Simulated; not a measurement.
## The valence band of LaAuSb as photoemission sees it

What would valence photoemission of LaAuSb look like, and what sets its shape?

Method: DFT, PBE, plane-wave PAW, default files, scalar-relativistic, in the first sound run; inputs show where later runs differ.

Report form: the programs' logs are mostly left out.

**1. The starting structure**

Symmetry: P6_3/mmc, No. 194, hexagonal system. The conventional cell has a = 4.638 Å, b = 4.638 Å, c = 16.831 Å, α = 90.00°, β = 90.00°, γ = 120.00°. Au has 3 Sb at 2.78 Å and 3 La at 3.10 Å and 1 Au at 3.12 Å nearest. Nearest to La lie 6 Au at 3.10 Å. La has 6 Sb at 3.28 Å nearest. Nearest to Sb lie 3 Au at 2.78 Å and 3 La at 3.28 Å. Farther neighbours are not listed.

**2. The base run**

First the ground state, then the DOS by atom and shell, which the cross sections turn into spectra. The DOS is taken on a denser mesh than the density.

File input.yaml:

```yaml
crystal:
  lattice:
    - [4.63839, 0.0, 0.0]
    - [-2.319195, 4.0169635727, 0.0]
    - [0.0, 0.0, 16.83143]
  atoms:
    - { symbol: Au, position: [0.6666666667, 0.3333333333, 0.34258] }
    - { symbol: Au, position: [0.3333333333, 0.6666666667, 0.84258] }
    - { symbol: Au, position: [0.6666666667, 0.3333333333, 0.15742] }
    - { symbol: Au, position: [0.3333333333, 0.6666666667, 0.65742] }
    - { symbol: La, position: [0.0, 0.0, 0.75] }
    - { symbol: La, position: [0.0, 0.0, 0.25] }
    - { symbol: La, position: [0.0, 0.0, 0.5] }
    - { symbol: La, position: [0.0, 0.0, 0.0] }
    - { symbol: Sb, position: [0.6666666667, 0.3333333333, 0.8872] }
    - { symbol: Sb, position: [0.3333333333, 0.6666666667, 0.3872] }
    - { symbol: Sb, position: [0.6666666667, 0.3333333333, 0.6128] }
    - { symbol: Sb, position: [0.3333333333, 0.6666666667, 0.1128] }
kpoints:
  mp_grid: { grid: [12, 12, 2] }
  band_path:
    path:
      - [[0.0, 0.0, 0.0], [0.5, 0.0, 0.0], [0.333333, 0.333333, 0.0], [0.0, 0.0, 0.0], [0.0, 0.0, 0.5], [0.5, 0.0, 0.5], [0.333333, 0.333333, 0.5], [0.0, 0.0, 0.5]]
      - [[0.5, 0.0, 0.5], [0.5, 0.0, 0.0]]
      - [[0.333333, 0.333333, 0.5], [0.333333, 0.333333, 0.0]]
    npoints: 10
scf:
  occupations: { method: fermi_dirac, width: 0.05 }
  n_extra_bands: 28
hamiltonian:
  xc: pbe
  pseudopotentials: { kind: paw }
output:
  forces: true
  stress: true
  dos:
    projected: true
    de: 0.05
    e_range: [-30, 12]
    nscf_kmesh: { grid: [12, 12, 4] }
  fatbands: true
```

Run with:

```
$ dft run input.yaml --threads 4 --pin off --max-ram 8192MiB --backend cpu --events-out ev --progress --plain --runs-dir out
```

It took 4.4 min on 4 threads of Arm Neoverse N1, shared host; peak memory 2.1 GiB; 16 min of CPU time.

Numbers from this step:

| Property | Result |
| --- | --- |
| free energy | -103547.3166 eV |
| energy at zero smearing | -103547.3140 eV |
| smearing term TS | 0.005190 eV |
| Fermi energy | 13.94 eV |
| symmetry operations | 24 |
| pressure | 3.248 GPa |
| zero of energy | Fermi level |
| share of occupied states in no projected shell | 0.0058 of the occupied states in the window |
| DOS at the Fermi level | 0.1846 states/eV/cell |

The electronic bands at the labelled points (eV, zero at the Fermi level; # counts the bands kept):

```tsv
point	#35	#36	#37	#38	#39	#40	#41	#42
Γ	-0.57	-0.23	-0.21	-0.19	-0.19	0.53	0.53	0.59
halfway	-1.41	-1.32	-0.79	-0.37	0.43	0.67	0.73	0.86
M	-1.56	-1.54	-1.24	-0.34	0.15	0.78	0.79	0.99
halfway	-1.83	-1.62	-1.05	-0.60	0.60	0.88	1.05	1.10
K	-1.88	-1.79	-0.91	-0.91	0.98	1.06	1.06	1.12
halfway	-1.37	-1.31	-0.79	-0.50	0.46	0.47	1.00	1.03
Γ	-0.57	-0.23	-0.21	-0.19	-0.19	0.53	0.53	0.59
halfway	-0.53	-0.29	-0.29	-0.29	-0.11	0.43	0.60	0.60
A	-0.51	-0.51	-0.42	-0.42	0.13	0.13	0.73	0.73
halfway	-1.44	-1.44	-0.47	-0.47	0.35	0.35	0.98	0.98
L	-1.76	-1.76	-0.81	-0.81	0.36	0.36	1.15	1.15
halfway	-1.75	-1.75	-0.80	-0.80	0.67	0.67	1.06	1.06
H	-1.93	-1.93	-0.89	-0.89	1.02	1.02	1.04	1.04
halfway	-1.32	-1.32	-0.58	-0.58	0.65	0.65	0.73	0.73
A	-0.51	-0.51	-0.42	-0.42	0.13	0.13	0.73	0.73
jump to L	-1.76	-1.76	-0.81	-0.81	0.36	0.36	1.15	1.15
halfway	-1.66	-1.60	-1.10	-0.50	0.20	0.59	0.93	1.12
M	-1.56	-1.54	-1.24	-0.34	0.15	0.78	0.79	0.99
jump to H	-1.93	-1.93	-0.89	-0.89	1.02	1.02	1.04	1.04
halfway	-1.89	-1.87	-0.90	-0.90	0.99	1.04	1.04	1.09
K	-1.88	-1.79	-0.91	-0.91	0.98	1.06	1.06	1.12
```

Of the projections kept (Au s, Au d, La s, La d, La f, Sb s, Sb p, not projected), the largest for each band there; the rest of the weight can lie on other orbitals:

```tsv
point	#35	#36	#37	#38	#39	#40	#41	#42
Γ	La d 0.72	La d 0.38	Sb s 0.22	Sb p 0.55	Sb p 0.55	La d 0.84	La d 0.84	Sb s 0.28
M	Sb p 0.63	Sb p 0.75	La d 0.45	La d 0.45	La d 0.63	La d 0.77	La f 0.22	La f 0.62
K	Sb p 0.54	Sb p 0.76	La d 0.53	La d 0.53	La f 0.52	La d 0.49	La d 0.49	La f 0.71
Γ	La d 0.72	La d 0.38	Sb s 0.22	Sb p 0.55	Sb p 0.55	La d 0.84	La d 0.84	Sb s 0.28
A	Sb p 0.46	Sb p 0.46	La d 0.58	La d 0.58	Au s 0.22	Au s 0.22	La d 0.72	La d 0.72
L	Sb p 0.67	Sb p 0.67	La d 0.44	La d 0.44	La d 0.65	La d 0.65	La f 0.54	La f 0.54
```

The DOS has structure finer than the step of the table below, so its rows give means over 2 eV, whole bins alone (the curve runs from -30.0 to 1.62 eV). Peaks (eV: height): total -29.0: 400, -16.6: 65.1, 1.3: 68.3; Au 5d -5.0: 32.4, -4.6: 26.0, -4.4: 14.3, -3.9: 8.77; Sb 5p -5.9: 4.70, -5.7: 7.21, -2.0: 7.85, -1.8: 8.66; La 5d -9.9: 3.07, -2.0: 3.50, -0.9: 3.63, 1.0: 7.11; Sb 5s -9.9: 16.3.

* holds the states left over by the projection beside any projected weight of its own, shared among the starred shells. DOS against E, zero at the Fermi level; means over each step; 7 of 12 lines; values in states/eV/cell:

```tsv
E (eV)	total	Au 5d	Sb 5p	La 5d	Sb 5s	Au 6s	La 4f
-28	12.5	0.00398	1.6e-4	0.00587	3.9e-5	0.00229	5.1e-4
-26	0	0	0	0	0	0	0
-24	0	0	0	0	0	0	0
-22	0	0	0	0	0	0	0
-20	0	0	0	0	0	0	0
-18	4.44	0.00484	0.0962	0.0143	0.0427	0.0175	3.4e-4
-16	7.56	0.0586	0.0875	0.0192	0.0163	0.0709	6.0e-4
-14	0	0	0	0	0	0	0
-12	0	0	0	0	0	0	0
-10	4.00	0.296	0.0177	0.370	2.63	0.261	0.0119
-8	0	0	0	0	0	0	0
-6	13.0	9.35	1.72	0.701	0.0433	0.785	0.0523
-4	10.8	8.27	0.841	0.617	0.301	0.381	0.0560
-2	8.04	1.02	4.08	1.86	0.0874	0.226	0.199
0	5.69	0.320	0.743	2.75	0.116	0.297	1.02
```

Simulated valence spectra by photon energy, shown to 13 eV, since a deeper line would dwarf them at some energies; the 100 % can be that line's tail at the edge; this run's widths, added to any smearing of the DOS itself: Gaussian 0.2 eV, Lorentzian 0.05 eV plus 0.03 an eV of depth. Table of intensity by binding energy, zero at the Fermi level; values in % of the maximum within 13 eV:

```tsv
binding energy (eV)	21.2 eV	60 eV	1486.7 eV	8047.8 eV
-1.0	0.267	0.306	0.279	0.260
-0.5	0.393	0.370	0.359	0.334
0.0	1.60	0.845	0.956	0.820
0.5	15.1	4.75	6.93	5.48
1.0	11.7	4.04	6.03	5.43
1.5	17.6	7.60	11.2	11.2
2.0	25.2	10.3	16.1	16.7
2.5	14.0	6.34	9.43	9.91
3.0	8.87	5.18	6.86	7.40
3.5	11.2	9.32	10.3	10.8
4.0	29.7	27.1	28.5	29.5
4.5	63.0	62.8	63.1	63.5
5.0	96.2	96.5	96.4	96.3
5.5	84.1	79.6	82.0	83.3
6.0	28.4	24.3	26.7	28.4
6.5	4.21	4.00	4.18	4.35
7.0	1.81	1.88	1.91	1.99
7.5	1.08	1.23	1.24	1.32
8.0	0.771	0.945	0.977	1.10
8.5	0.664	0.838	0.944	1.19
9.0	0.837	0.937	1.32	1.96
9.5	3.23	2.56	5.28	9.25
10.0	6.07	4.24	9.97	18.2
10.5	1.16	1.24	2.53	4.63
11.0	0.428	0.701	0.971	1.48
11.5	-	0.599	0.686	0.916
12.0	-	0.576	0.621	0.782
12.5	-	0.581	0.629	0.779
```

Maxima picked by a test of local sharpness, so broad peaks and shoulders can be missing; peaks within 0.45 eV of a curve's cut are left out. Valence peaks, by row:

```tsv
photon energy (eV)	binding energy (eV)	height (% of the maximum within 13 eV)	main shell	its share (%)
21.2	9.85	7.706	La 5d	53.84
21.2	5.1	100	Au 5d	94.89
21.2	1.9	25.85	La 5d	46.24
21.2	0.8	16.19	La 5d	75.99
21.2	0.55	15.43	La 5d	76.63
60	28.95	486.2	Sb 4d	99.99
60	16.6	9.871	La 5p	86.37
60	9.85	5.261	Au 5d	64.3
60	5.1	100	Au 5d	98.51
60	1.75	10.96	Au 5d	64.65
60	0.75	4.841	Au 5d	47.54
60	0.55	4.889	Au 5d	48.94
1487	28.95	200.1	Sb 4d	99.95
1487	17	39.33	La 5p	97.43
1487	16.6	40.65	La 5p	97.03
1487	9.85	12.21	Sb 5s	57.89
1487	5.1	100	Au 5d	97.12
1487	1.8	16.88	Au 5d	41.83
1487	0.8	7.554	La 5d	43.35
8048	28.95	64.27	Sb 4d	99.79
8048	17	64.12	La 5p	98.27
8048	16.6	66.16	La 5p	98.04
8048	9.85	22.06	Sb 5s	76.6
8048	5.1	100	Au 5d	96.76
8048	1.8	17.48	Sb 5p	46.36
8048	0.8	6.394	Au 5d	34.9
```

Shapes are the site's partial DOS without matrix elements, which overweights lines from ligand s bands. Intensity, Au L-beta5 against emission energy less the core level's binding energy, zero at the Fermi level; read off at these points:

```tsv
emission energy less the core level's binding energy (eV)	intensity, Au L-beta5 (% of the unpolarised maximum)
-29	1.48
-28	1.61
-27	1.75
-26	1.91
-25	2.10
-24	2.32
-23	2.59
-22	2.90
-21	3.29
-20	3.75
-19	4.33
-18	5.04
-17	5.89
-16	6.90
-15	8.15
-14	9.82
-13	12.1
-12	15.4
-11	19.9
-10	26.3
-9	35.5
-8	49.2
-7	68.5
-6	89.4
-5	99.9
-4	91.8
-3	73.0
-2	54.4
-1	39.9
0	29.2
1	21.7
```

The spectra weight each projected shell by its atomic cross section (Dirac–Hartree–Slater) and angular factor, for unpolarised light with the analyser at 45° from the beam. Broadening, on top of any smearing of the DOS itself: a Gaussian of 0.2 eV and a Lorentzian of 0.05 eV plus 0.03 times the binding energy (full widths), Fermi edge at 20 K. Curves are cut 10 eV under the photon energy, above any shell that the free atom's threshold puts out of reach, or at the lower edge of the window: 11.2 eV at 21.2 eV, 30 eV at 60 eV, 30 eV at 1486.7 eV and 30 eV at 8047.8 eV. A star in tables and legends marks shells that hold the states left over by the projection (0.6 % of the filled ones), a stand-in for orbitals that the files don't project on. Dipole terms alone, which is rough above 3 keV; no background, satellites or final-state effects.

Share of each shell in the spectrum's area (%), by photon energy:

```tsv
shell	21.2 eV	60 eV	1486.7 eV	8047.8 eV
Au 5d	74.5	20.3	31.8	42.0
La 5p	0.0	1.6	11.4	24.9
La 5d	18.3	0.4	2.0	1.2
Sb 5s	0.1	0.1	1.4	4.4
Sb 5p	6.7	0.3	2.3	4.3
Sb 4d	0.0	76.8	50.3	21.4
```

At this lattice the functional leaves a pressure of 3.2 GPa, which widens the bands against the functional's own equilibrium. At the Fermi level the DOS is 0.18 states/eV a cell, a small value.

**3. With spin–orbit coupling**

This step: DFT, PBE, plane-wave PAW, default files, with spin-orbit coupling.

Spin–orbit coupling splits and shifts levels of heavy atoms, so the bands are solved again with spinors.

input.yaml: that of step 2 with these lines changed.

```diff
@@ -28,6 +28,6 @@
   occupations: { method: fermi_dirac, width: 0.05 }
-  n_extra_bands: 28
+  n_extra_bands: 56
 hamiltonian:
   xc: pbe
-  pseudopotentials: { kind: paw }
+  pseudopotentials: { kind: paw_fr }
 output:
@@ -40,2 +40,6 @@
     nscf_kmesh: { grid: [12, 12, 4] }
+    method: { smearing: { sigma: 0.08, scheme: gaussian } }
   fatbands: true
+magnetization:
+  noncollinear: true
+  spin_orbit: true
```

It took 30 min on 4 threads; peak memory 6 GiB.

The run was cut off at the time limit after its SCF cycle had converged; no result of it is taken.

**4. With a Hubbard U**

This step: DFT, PBE+U, plane-wave PAW, default files, scalar-relativistic.

Semilocal functionals spread d and f electrons too much; a Hubbard U localises them.

input.yaml: that of step 3 with these lines changed.

```diff
@@ -28,6 +28,7 @@
   occupations: { method: fermi_dirac, width: 0.05 }
-  n_extra_bands: 56
+  n_extra_bands: 28
 hamiltonian:
   xc: pbe
-  pseudopotentials: { kind: paw_fr }
+  pseudopotentials: { kind: paw }
+  hubbard: [{ species: La, l: f, u_eff: 6 }]
 output:
@@ -40,6 +41,2 @@
     nscf_kmesh: { grid: [12, 12, 4] }
-    method: { smearing: { sigma: 0.08, scheme: gaussian } }
   fatbands: true
-magnetization:
-  noncollinear: true
-  spin_orbit: true
```

Wall time 5.4 min (4 threads); peak memory 3.9 GiB; 19 min of CPU time.

Numbers from this step:

```yaml
free_energy: -103545.8902 eV
energy_at_zero_smearing: -103545.8871 eV
smearing_term_ts: 0.006173 eV
fermi_energy: 14.06 eV
pressure: 4.229 GPa
share_of_occupied_states_in_no_projected_shell: 0.0057 of the occupied states in the window
dos_at_the_fermi_level: 0.3127 states/eV/cell
```

The electronic bands at the labelled points (eV, zero at the Fermi level; # counts the bands kept):

```tsv
point	#35	#36	#37	#38	#39	#40	#41	#42
Γ	-0.69	-0.18	-0.16	0.11	0.11	0.39	0.39	0.51
halfway	-1.46	-1.34	-0.90	-0.47	0.47	0.69	0.79	1.27
M	-1.61	-1.54	-1.37	-0.41	0.02	0.62	0.92	1.58
halfway	-1.91	-1.68	-1.17	-0.70	0.58	0.76	1.13	1.65
K	-1.96	-1.89	-1.02	-1.02	1.00	1.00	1.17	1.60
halfway	-1.44	-1.34	-0.88	-0.60	0.41	0.43	1.08	1.33
Γ	-0.69	-0.18	-0.16	0.11	0.11	0.39	0.39	0.51
halfway	-0.62	-0.27	-0.12	-0.12	-0.06	0.51	0.56	0.56
A	-0.43	-0.43	-0.43	-0.43	0.24	0.24	0.69	0.69
halfway	-1.48	-1.48	-0.57	-0.57	0.34	0.34	1.18	1.18
L	-1.79	-1.79	-0.90	-0.90	0.25	0.25	1.46	1.46
halfway	-1.82	-1.82	-0.90	-0.90	0.60	0.60	1.33	1.33
H	-2.02	-2.02	-1.00	-1.00	0.95	0.95	1.33	1.33
halfway	-1.36	-1.36	-0.68	-0.68	0.68	0.68	0.77	0.77
A	-0.43	-0.43	-0.43	-0.43	0.24	0.24	0.69	0.69
jump to L	-1.79	-1.79	-0.90	-0.90	0.25	0.25	1.46	1.46
halfway	-1.73	-1.61	-1.20	-0.58	0.08	0.48	1.10	1.80
M	-1.61	-1.54	-1.37	-0.41	0.02	0.62	0.92	1.58
jump to H	-2.02	-2.02	-1.00	-1.00	0.95	0.95	1.33	1.33
halfway	-1.98	-1.96	-1.01	-1.01	0.98	0.98	1.21	1.50
K	-1.96	-1.89	-1.02	-1.02	1.00	1.00	1.17	1.60
```

Of the projections kept (Au s, Au d, La s, La d, La f, Sb s, Sb p, not projected), the largest for each band there; the rest of the weight can lie on other orbitals:

```tsv
point	#35	#36	#37	#38	#39	#40	#41	#42
Γ	La d 0.84	Sb s 0.32	La d 0.43	Sb p 0.72	Sb p 0.72	La d 0.88	La d 0.88	Sb s 0.33
M	Sb p 0.63	Sb p 0.79	La d 0.46	La d 0.47	La d 0.64	La d 0.82	Au s 0.21	La d 0.29
K	Sb p 0.53	Sb p 0.75	La d 0.55	La d 0.55	La d 0.73	La d 0.73	La d 0.79	La d 0.82
Γ	La d 0.84	Sb s 0.32	La d 0.43	Sb p 0.72	Sb p 0.72	La d 0.88	La d 0.88	Sb s 0.33
A	Sb p 0.47	Sb p 0.47	Sb p 0.47	Sb p 0.47	Au s 0.32	Au s 0.32	La d 0.79	La d 0.79
L	Sb p 0.69	Sb p 0.69	La d 0.45	La d 0.45	La d 0.69	La d 0.69	Sb p 0.29	Sb p 0.29
```

Maxima picked by a test of local sharpness, so broad peaks and shoulders can be missing; peaks within 0.45 eV of a curve's cut are left out. Valence peaks, by row:

```tsv
photon energy (eV)	binding energy (eV)	height (% of the maximum within 13 eV)	main shell	its share (%)
21.2	9.9	6.93	La 5d	55.35
21.2	5.2	100	Au 5d	92.56
21.2	1.95	29.61	La 5d	46.12
21.2	0.8	18.68	La 5d	74.44
40.8	17.1	11.12	La 5p	95.63
40.8	5.2	100	Au 5d	98.96
40.8	2	10.67	Au 5d	72.65
900	29.05	294	Sb 4d	99.95
900	17.1	44.98	La 5p	96.83
900	9.95	12.35	Sb 5s	59.23
900	5.2	100	Au 5d	95.45
900	2	19.25	Au 5d	38.85
900	0.85	9.602	La 5d	48.17
1487	29.05	192.4	Sb 4d	99.94
1487	17.1	42.31	La 5p	97.2
1487	9.95	11.34	Sb 5s	59.7
1487	5.2	100	Au 5d	96.33
1487	2	17.2	Au 5d	43.89
1487	0.85	7.997	La 5d	41.93
8048	29.05	57.97	Sb 4d	99.73
8048	17.1	67.15	La 5p	98.16
8048	9.95	21.06	Sb 5s	77.72
8048	5.2	100	Au 5d	95.59
8048	2	17.76	Sb 5p	43.11
```

Spectra as before, but with a recipe of its own (widths, and in some runs the light), which changes peak heights and what is resolved: Gaussian 0.45 eV, Lorentzian 0.1 eV plus 0.03 times the binding energy, unpolarised light, analyser at 54.7°, Fermi edge at 300 K; some photon energies differ too.

The two runs compared:

```tsv
quantity	this run	base run	difference
DOS at the Fermi level (states/eV/cell)	0.3127	0.1846	0.128
```

**5. With LDA**

This step: DFT, LDA, plane-wave PAW, default files, scalar-relativistic.

The run is repeated with LDA on the same cell, to see how much the levels hang on the functional.

input.yaml: that of step 4 with these lines changed.

```diff
@@ -30,5 +30,4 @@
 hamiltonian:
-  xc: pbe
+  xc: lda
   pseudopotentials: { kind: paw }
-  hubbard: [{ species: La, l: f, u_eff: 6 }]
 output:
```

The job ended after 4.4 min (4 threads; peak memory 2.1 GiB).

Numbers from this step:

| Item | Value |
| --- | --- |
| free energy | -101119.6573 eV |
| energy at zero smearing | -101119.6545 eV |
| smearing term TS | 0.005674 eV |
| Fermi energy | 13.60 eV |
| pressure | -2.803 GPa |
| DOS at the Fermi level | 0.1772 states/eV/cell |

(Part 1 of 2 ends here.)

[Logs are printed without paths, hosts, clocks, repeated set-up lines and the standing remarks that a program may print on its own settings, such as how far it seeks lower states.]

[Hosts, paths, dates, database ids (printed as entryN), source tags and the programs' standing remarks are cut or masked in the printed files.]

[Maps of the electrostatic potential energy from the program leave out the sawtooth potential of an applied field or a dipole correction, so their vacuum need not be flat; work functions include it.]

[Peak lists hold at most the 14 tallest peaks of each spectrum; further lines can be left out.]
